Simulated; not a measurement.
# Angle-resolved view of the (210) face of CsCl-type CaCd (slab Ca6Cd5)

Aim: the bands that angle-resolved photoemission would see on the (210) face of CsCl-type CaCd (slab Ca6Cd5), and the vacuum level.

Program: an electronic-structure code. Level of theory: DFT, PBEsol, plane-wave PAW, default files, scalar-relativistic, in the first sound run; inputs show where later runs differ. Results are calculated unless marked as measured.

**1. The structure**

The cell holds 11 atoms: 6 Ca and 5 Cd. Its edges and angles: a = 3.809 Å, b = 8.518 Å, c = 21.518 Å, α = 90.0°, β = 90.0°, γ = 90.0°. It derives from CaCd. How the cell was made: not stoichiometric; both faces alike. Regions: L1, 1 atom (1 Ca); L2, 1 atom (1 Cd); L3, 1 atom (1 Ca); mid, 5 atoms (3 Cd and 2 Ca); rest, 3 atoms (2 Ca and 1 Cd). Vacuum lies along c.

**2. Layer-resolved bands, DOS and potential**

This is the main run. States are solved along the surface zone's path and weighed by where they lie along the normal, since photoemission sees the top layers.

Input file input.yaml:

```yaml
crystal:
  lattice:
    - [3.80926031, 0.0, 0.0]
    - [0.0, 8.5177649972, 0.0]
    - [0.0, 0.0, 21.5177649972]
  atoms:
    - { symbol: Ca, position: [1.0, 0.2990869814, 0.6896718626] }
    - { symbol: Cd, position: [0.5, 0.0097838705, 0.6494781945] }
    - { symbol: Ca, position: [1.0, 0.7077336255, 0.6176199318] }
    - { symbol: Cd, position: [0.5, 0.408760851, 0.579169607] }
    - { symbol: Ca, position: [1.0, 0.108760851, 0.539584804] }
    - { symbol: Cd, position: [0.5, 0.808760851, 0.5] }
    - { symbol: Ca, position: [1.0, 0.508760851, 0.460415196] }
    - { symbol: Cd, position: [0.5, 0.208760851, 0.420830393] }
    - { symbol: Ca, position: [1.0, 0.9097880765, 0.3823800682] }
    - { symbol: Cd, position: [0.5, 0.6077378315, 0.3505218055] }
    - { symbol: Ca, position: [1.0, 0.3184347206, 0.3103281374] }
kpoints:
  mp_grid: { grid: [10, 6, 1] }
scf:
  occupations: { method: fermi_dirac, width: 0.05 }
  n_extra_bands: 20
hamiltonian:
  xc: pbesol
  pseudopotentials: { kind: paw }
output:
  forces: true
  write_potential: true
  volumetric_format: []
  dos:
    projected: true
    de: 0.05
    e_range: [-30, 12]
    method: { smearing: { sigma: 0.15, scheme: gaussian } }
  eigenstates:
    kpoints:
      - [0.5, 0.0, 0.0]
      - [0.45833333, 0.0, 0.0]
      - [0.41666667, 0.0, 0.0]
      - [0.375, 0.0, 0.0]
      - [0.33333333, 0.0, 0.0]
      - [0.29166667, 0.0, 0.0]
      # [... 28 more points ...]
      - [0.5, 0.16666667, 0.0]
      - [0.5, 0.08333333, 0.0]
    e_range: [-8.0, 4.0]
    unfold:
      supercell_matrix: [[1, 0, 0], [0, 1, 0], [0, 0, 1]]
      layers:
        axis: 3
        edges: [0.124435, 0.430727, 0.430827, 0.569172, 0.569272, 0.875564]
```

On the command line:

```console
> dft run input.yaml --threads 8 --pin off --max-ram 20480MiB --backend cpu --events-out ev --progress --plain --runs-dir out
```

Numbers of over 12 decimals in the logs are rounded to 6 here.

The program printed:

```text
scf.n_extra_bands = 20 over 80 filled bands (N_el = 160.0): the run solves 100 bands
Engine: dft, x86_64-unknown-linux-gnu
Pseudopotentials: kind: paw
Pseudopotential: Ca, paw, valence charge 10, recommended cutoff 420 eV (normal), Ca.paw
Pseudopotential: Cd, paw, valence charge 20, recommended cutoff 420 eV (normal), Cd.paw
Functional definition: PBEsol
  exchange = pbesol_x
  correlation = pbesol_c
Crystal: 11 atoms, lattice volume = 698.174 Å³
Basis set: ecut = 420 eV, 13703 PW (Γ), exchange–correlation on 54×120×288 points (8 copies of the dense FFT grid, shifted against one another)
Bands: 100, of which v1, the nominal top of the filled ones, is band 80 counted from 1 (79 counted from 0)
Symmetry: 4 space group operations
Space group: P2/m (ITA 10), of the structure as read, at distance tolerance 8.9e-5 Å
k-points: 24 of 60
Non-local potential: Ca, projectors of the file, l = 0: 3, l = 1: 2, l = 2: 2
Non-local potential: Cd, projectors of the file, l = 0: 3, l = 1: 2, l = 2: 2, l = 3: 1
PAW form: soft (Blöchl's): semilocal exchange-correlation on the pseudo side does not see the compensation charge
PAW frozen core: Ca, regenerated for the run's functional, and the local potential with it (the file was generated under x = pbe(κ = 0.804, μ = 0.219515), c = pbe(β = 0.066725))
PAW frozen core: Cd, regenerated for the run's functional, and the local potential with it (the file was generated under x = pbe(κ = 0.804, μ = 0.219515), c = pbe(β = 0.066725))
PAW one-centre angular grid: Ca, 110 points (default); XC on 64 Gauss nodes
PAW one-centre angular grid: Cd, 590 points (default); XC on 64 Gauss nodes
Initial density: superposition of atomic densities (neutral atoms: chi_scale 0, normalization atom), corrected by the library's trained network
Initial wavefunctions: pseudopotential atomic-orbital guess
Functional: x = pbesol(κ = 0.804, μ = 0.123457), c = pbesol(β = 0.046)
SCF iter   1: F=—  HF=-51683.688730 eV  |F-HF|=—  |Δ(HF+E_count)|=         —  Δρ=2.83e-3  dr2=1.52e-1  ethr=1.77e-3  ⟨swp⟩=12.2  Hψ=12056  notcnv=0  defer=63
preconditioner: auto → LDOS  [metal: Δε(μ)=0.015 eV  Ē_g=8.225 eV  σ=0.050 eV  W_gap=0.08  n_scr=108 (ndim 8)  ℏωp=11.9 eV  f_vac=0.504  D(μ)=6.55/eV (n_scr^D=22)  β→1.0]
SCF iter   2: F=—  HF=-51683.682829 eV  |F-HF|=—  |Δ(HF+E_count)|=   5.90e-3  Δρ=3.49e-3  dr2=8.72e-2  ethr=9.51e-5  ⟨swp⟩=2.7  Hψ=4893  notcnv=0  defer=187
SCF iter   3: F=—  HF=-51683.659547 eV  |F-HF|=—  |Δ(HF+E_count)|=   2.33e-2  Δρ=4.76e-4  dr2=2.09e-3  ethr=5.45e-5  ⟨swp⟩=2.0  Hψ=4306  notcnv=0  defer=187
SCF iter   4: F=—  HF=-51683.659356 eV  |F-HF|=—  |Δ(HF+E_count)|=   1.91e-4  Δρ=1.36e-4  dr2=2.60e-4  ethr=1.31e-6  ⟨swp⟩=2.0  Hψ=3365  notcnv=0  defer=187
SCF iter   5: F=—  HF=-51683.659375 eV  |F-HF|=—  |Δ(HF+E_count)|=   1.95e-5  Δρ=5.56e-5  dr2=4.97e-5  ethr=1.63e-7  ⟨swp⟩=2.0  Hψ=3537  notcnv=0  defer=187
SCF iter   6: F=—  HF=-51683.659119 eV  |F-HF|=—  |Δ(HF+E_count)|=   2.56e-4  Δρ=1.43e-5  dr2=2.78e-6  ethr=3.11e-8  ⟨swp⟩=2.0  Hψ=3703  notcnv=0  defer=187
SCF iter   7: F=—  HF=-51683.659120 eV  |F-HF|=—  |Δ(HF+E_count)|=   1.17e-6  Δρ=8.15e-6  dr2=4.98e-7  ethr=1.73e-9  ⟨swp⟩=2.0  Hψ=3774  notcnv=0  defer=187
SCF iter   8: F=-51683.659120 eV  HF=-51683.659120 eV  |F-HF|=2.26e-8  |Δ(HF+E_count)|=   3.78e-8  Δρ=3.44e-6  dr2=9.75e-8  ethr=6.25e-11  ⟨swp⟩=21.8  Hψ=19207  notcnv=0
SCF 1 converged in 8 iterations: F = -51683.659120 eV  dr2 = 9.75e-8
  greatest PAW one-centre occupation: 1.000 electrons in one spin orbital (limit 2), on the Cd atom at site 7 (counted from 0), in its partial waves of l = 0
NSCF: frozen V_eff on 36 k-points
WARN: The output density's exchange-correlation potential varies sharply where the density is thin. Do not read a vacuum level from v_tot or v_xc, or from such a field of the output density. On a cell that repeats whose density bears no net charge and no dipole along the vacuum's axis use v_es (v_loc + v_h of the components); under efield.dipole_correction with no amplitude use v_es + v_field, which holds any externa [...]
SCF converged after 8 iterations
Free energy (F): -51683.659120 eV
Harris-Foulkes:  -51683.659120 eV  (|F-HF|=2.26e-8)
Internal energy: -51683.602303 eV  (E = F + TS)
E sigma→0 (E₀):  -51683.630712 eV
Entropy (-TS):   -0.056817 eV (-5.165 meV/atom)
Fermi energy:    2.514753 eV
--- Per-component energies (eV) ---
  E_band       = -4319.500554
  E_kinetic    = 4185.047294
  E_local      = -112936.466100  (includes V_loc(G=0)·N_el)
  E_nonlocal   = 558.796889
  E_hartree    = 54533.369590
  E_xc         = -1688.225928
  E_vxc        = -2121.689314  (∫ρ·V_xc dr)
  E_paw        = -25079.503782  (= ΣΔE_a)
  E_vpaw       = -3071.905752  (= ΣTr[D̂ρ^β])
  E_aug_tail   = 0.000026  (compensation charges beyond the density's cutoff)
  E_ewald      = 28740.957143
  E_core_change = 2.422564  (= ΣΔE_core)
  E_smearing   = -0.056817  (= −TS)
  E_closure    = -0.000000  (closes the sum)
  Σ components = -51683.659120   (vs F -51683.659120, Δ=0.00e0)
--- Forces (eV/Å), atoms counted from 1 ---
  atom   1  Ca    -0.00000000    -0.00729880    -0.01140291
  atom   2  Cd     0.00000000     0.00673153     0.00293294
  atom   3  Ca    -0.00000000    -0.00287427    -0.01080837
  atom   4  Cd    -0.00000000     0.05342467     0.02411878
  atom   5  Ca    -0.00000000    -0.05083407    -0.22234561
  atom   6  Cd     0.00000000     0.00000000     0.00000000
  atom   7  Ca     0.00000000     0.05083407     0.22234561
  atom   8  Cd     0.00000000    -0.05342467    -0.02411878
  atom   9  Ca     0.00000000     0.00287427     0.01080837
  atom  10  Cd    -0.00000000    -0.00673153    -0.00293294
  atom  11  Ca     0.00000000     0.00729880     0.01140291
  max |Σ_I F_I| component: 6.94e-18 eV/Å
--- Band table (eV; the first three rows and the last of 24) ---
  k-point 0: bands = [... 76 lower, 1.1377, 1.4820, 1.9460, 2.6889, 3.1364, 3.1703, 3.5747, 3.7259, ... 16 higher]
  k-point 1: bands = [... 76 lower, 1.2890, 1.4684, 2.1427, 2.6557, 2.9355, 3.2601, 3.4925, 3.5734, ... 16 higher]
  k-point 2: bands = [... 76 lower, 1.5589, 1.8544, 2.1244, 2.5752, 2.8020, 3.1460, 3.1634, 3.4967, ... 16 higher]
  k-point 23: bands = [... 76 lower, 1.3993, 1.5994, 1.9704, 2.0019, 2.2776, 2.5980, 2.6440, 3.2750, ... 16 higher]
```

The job ended after 23 s (8 threads of Intel Xeon at 2.60GHz (Ice Lake), shared host; peak memory 3.6 GiB; 2.9 min of CPU time).

Reading the cycles: dr2 is the Hartree energy of the density residual (eV), the measure of convergence; HF is the Harris–Foulkes estimate of the energy, which meets the free energy F at convergence.

This step gave:

| Quantity | Value |
| --- | --- |
| free energy | -51683.6591 eV |
| energy at zero smearing | -51683.6307 eV |
| smearing term TS | 0.05682 eV |
| Fermi energy | 2.515 eV |
| symmetry operations | 4 |
| zero of energy | Fermi level |
| share of occupied states in no projected shell | 0.0582 of the occupied states in the window |
| DOS at the Fermi level | 7.038 states/eV/cell |
| work function, upper face | 2.877 eV |
| work function, lower face | 2.877 eV |

A(k,E), total over k along the path and E. Zero: Fermi level.

Values in eV⁻¹, 12 rows by 16 columns, each cell a mean:
```
7.5 8.4 9.3 9.8 9.0 8.3 8.3 7.6 7.9 8.3 8.1 7.8 8.3 8.7 8.2 7.4
5.5 4.7 5.2 7.3 8.1 8.1 7.5 6.9 7.0 7.6 5.5 5.0 5.5 5.6 5.5 5.6
4.3 4.8 5.2 4.1 3.4 3.4 3.9 3.9 3.4 3.7 6.2 4.9 3.2 3.1 3.4 4.2
5.4 5.4 4.2 2.4 1.7 1.5 1.8 3.5 4.1 3.9 4.5 6.2 5.4 4.5 5.2 5.3
1.5 2.1 2.4 2.4 2.4 2.4 2.4 1.9 1.6 1.3 1.2 1.7 3.4 3.7 2.7 1.7
2.9 0.9 0.3 1.1 1.8 2.1 1.9 1.2 1.2 1.2 0.8 1.1 1.3 1.8 2.3 3.0
2.5 3.0 2.3 0.6 0.3 0.3 0.6 1.1 1.2 1.2 1.0 1.0 2.2 2.7 3.0 2.6
1.4 1.5 1.6 2.8 3.1 3.0 1.9 0.8 0.5 1.2 2.0 2.5 2.3 1.6 1.3 1.2
0.1 0.8 1.2 1.2 1.1 1.1 2.0 2.0 2.0 1.9 2.3 1.3 0.1 0.1 0.1 0.1
0.0 0.1 0.5 1.1 1.0 0.9 1.1 1.8 2.1 1.5 0.2 0.1 0.0 0.0 0.0 0.0
0.0 0.0 0.0 0.1 0.3 0.6 0.3 0.1 0.1 0.1 0.0 0.0 0.0 0.0 0.0 0.0
0.0 0.0 0.0 0.0 0.0 0.0 0.0 0.0 0.0 0.0 0.0 0.0 0.0 0.0 0.0 0.0
```
Columns: k along the path (Å⁻¹) from 0 to 2.39 (not evenly spaced); rows upwards: E (eV) from -7.7 to 2.55.

A(k,E), top over k along the path and E. Zero: Fermi level.

Ten even steps from '_' (0.01 eV⁻¹) to '@' (3.99 eV⁻¹), each cell a mean:
```
####%%%%@@@@@@%%%%%%%%%%##%%%%%%################@@@@%%##%%%%%%%%@@@@%%####
##******####%%%%%%##********##**********######**++++++**##########****####
######++==--==##@@@@@@@@@@%%######**********++++++++****++======++++**####
::::..::--++##**++++======++**++==++++++****####++------====++++====--::::
====++++****====----------::::--==--::::::----==**##++--::::..::----======
------++==--::..............::::::::============++**++++======------------
++**++----==----::::............--==--------------==**++++==----==++++++++
....::----::::::::::::::::::::--::......::::::....__::----------::........
..::....__..::::..::::..::::::__..........______....____::::::----::::::..
____..________..::::............____________....______....::::::......____
==--..______________........................______....__________....::--==
....----::__________________________________......______....::::::::::::..
::::....::----..______________..............________..::::::::::::::::::::
........____..::------------::________________..::--::..::::..............
____..__......________..................::::--::..__::::__________________
________..__........________......::::::....____::::______________________
__________..______..................____..::::::__________________________
______________....______________..........________________________________
______________________........____________________________________________
__________________________________________________________________________
__________________________________________________________________________
__________________________________________________________________________
```
Columns: k along the path (Å⁻¹) from 0 to 2.39 (not evenly spaced); rows upwards: E (eV) from -7.7 to 2.55.

A(k,E), middle over k along the path and E. Zero: Fermi level.

Ten even steps from '_' (0.01 eV⁻¹) to '@' (3.41 eV⁻¹), each cell a mean:
```
++++**##%%%%@@@@@@%%##******############%%%%##**##%%##**++++++++++**++++++
++++======----==++******##****++========++++++++==----==++++++++++++====++
==----::::..::==++++******++==++++**++++++**==::::::::--------------======
..____....--++==++==--::::----::::::--------++**::....::::------::::......
::::::::--++--==::::::::::::::--::............--++--::....____......::::::
------**++----..__________......::..::::::::::::==##------------::::------
**##%%==--==::::................::------------====++%%++++++++++++++++++**
--....::==::....::................::::::----::....__::**::::::....::------
__..__::__..::................__..........______....____++--::--==::....__
____::________................::____________....______....--==--::::..____
++++..______________........................______....__________::::--++++
----==--::__________________________________......______..........::------
......::--++--..______________..::..::::....________......::------::......
::::______..--==++++==------::__________________........==--::::::::::::::
____::..__________..::------......______............====__________________
______..::__________________..::............__..====______________________
__________::::__________________::::....::--====__________________________
______________::::..__________..::::----::..______________________________
__________________..::::::::::..__________________________________________
__________________________________________________________________________
__________________________________________________________________________
__________________________________________________________________________
```
Columns: k along the path (Å⁻¹) from 0 to 2.39 (not evenly spaced); rows upwards: E (eV) from -7.7 to 2.55.

Peaks of A(k,E) at the labelled points: for each region the eleven nearest the zero at most, each over 6 % of that point's highest, and the highest may be left out; weight and spread sum the levels within three half widths or 0.3 eV, so near peaks share levels. Peaks of the spectral function, the first 40 of 132 rows:

```
point  weight on  E (eV)  A (1/eV)  weight near the peak  rms spread of levels (eV)
    X      total    -1.5     4.295                     1                          0
    X      total   -0.68     8.878                     4                      0.117
    X      total   -0.46     8.957                     5                      0.179
    X      total   -0.22     5.397                     3                      0.118
    X      total    0.18     5.461                     3                      0.112
    X      total     0.4     7.846                     3                      0.112
    X      total    0.76     4.911                     1                          0
    X      total    1.42      10.7                     5                      0.144
    X      total     1.7     11.97                     5                      0.136
    X      total    2.12     8.731                     4                      0.132
    X      total     2.4     7.394                     5                      0.178
    X        top   -2.42     3.721                 0.955                      0.017
    X        top    -1.5     1.827                 0.433                          0
    X        top   -0.68     2.477                 1.267                      0.111
    X        top   -0.46      3.26                 1.616                      0.171
    X        top   -0.22     1.894                 1.099                      0.118
    X        top    0.18     1.855                 1.163                      0.106
    X        top     0.4     3.272                 1.163                      0.106
    X        top    0.76     2.205                 0.462                          0
    X        top    1.42     4.415                 1.971                       0.14
    X        top     1.7     4.732                 2.067                      0.138
    X        top    2.12     3.214                 1.359                      0.124
    X     middle    -1.5      0.64                 0.133                          0
    X     middle    -0.7     3.984                 1.464                      0.116
    X     middle   -0.46     2.431                 1.765                      0.184
    X     middle   -0.22     1.607                 0.802                      0.118
    X     middle    0.18     1.749                 0.673                      0.122
    X     middle    0.42     1.321                 0.673                      0.122
    X     middle    0.76     0.498                 0.075                          0
    X     middle    1.36     1.871                 0.572                      0.052
    X     middle     1.7     2.491                 0.858                      0.125
    X     middle    2.12     2.287                 1.277                      0.142
    X     middle     2.2     2.168                 1.277                      0.142
    Γ      total   -1.84     4.342                     1                          0
    Γ      total   -1.38     4.442                     1                          0
    Γ      total   -1.04      4.43                     1                          0
    Γ      total   -0.56      4.28                     1                          0
    Γ      total    0.18     4.486                     1                          0
    Γ      total    0.64     8.308                     2                      0.017
    Γ      total    1.08     6.554                     4                      0.107
```

The DOS has structure finer than the step of the table below, so its rows give means over 1 eV, whole bins alone (the curve runs from -25.1 to 2.27 eV). Peaks (eV: height): total -23.0: 37.4, -22.6: 40.2, -22.2: 42.0, -8.5: 126; Cd 4d -8.5: 125; Cd 5s -3.6: 3.45, -0.4: 0.856; Ca 4s -5.0: 1.14, -2.2: 1.74, -1.7: 2.37, -0.9: 3.16.

* holds the states left over by the projection beside any projected weight of its own, shared among the starred shells. DOS against E, zero at the Fermi level; means over each step; 7 of 8 lines; values in states/eV/cell:

```
E (eV)    total    Cd 4d   Cd 5s   Ca 4s   Ca 3d*   Cd 5p*    Ca 4p
   -24  0.00737        0  1.1e-5  6.2e-6        0        0        0
   -23     21.4  0.00691  0.0337  0.0198        0   1.0e-4        0
   -22     14.6  0.00770  0.0296  0.0167        0   1.0e-4        0
   -21        0        0       0       0        0        0        0
   -20        0        0       0       0        0        0        0
   -19        0        0       0       0        0        0        0
   -18        0        0       0       0        0        0        0
   -17        0        0       0       0        0        0        0
   -16        0        0       0       0        0        0        0
   -15        0        0       0       0        0        0        0
   -14        0        0       0       0        0        0        0
   -13        0        0       0       0        0        0        0
   -12        0        0       0       0        0        0        0
   -11        0        0       0       0        0        0        0
   -10        0        0       0       0        0        0        0
    -9     26.7     26.5  0.0244  0.0592   0.0202   0.0169  0.00959
    -8     23.3     23.3  0.0300  0.0231   0.0149   0.0125  0.00638
    -7        0        0       0       0        0        0        0
    -6    0.666  0.00127   0.333   0.323  0.00192  0.00204  0.00403
    -5     2.10   0.0118    1.22   0.819   0.0139   0.0139   0.0220
    -4     3.70   0.0303    2.76   0.746   0.0645   0.0567   0.0389
    -3     2.93   0.0184    2.42   0.233    0.135    0.114   0.0138
    -2     2.57   0.0107   0.626    1.52    0.220    0.189  0.00507
    -1     5.59   0.0270   0.544    2.77     1.21     1.02  0.00912
     0     8.57   0.0179   0.522    1.42     3.60     3.01  0.00376
     1     10.7   0.0185   0.242   0.943     5.16     4.30  0.00214
```

[end of part 1 of 3]

[Logs are printed without paths, hosts, clocks, repeated set-up lines and the standing remarks that a program may print on its own settings, such as how far it seeks lower states.]

[Hosts, paths, dates, database ids (printed as entryN), source tags and the programs' standing remarks are cut or masked in the printed files.]

[Maps of the electrostatic potential energy from the program leave out the sawtooth potential of an applied field or a dipole correction, so their vacuum need not be flat; work functions include it.]
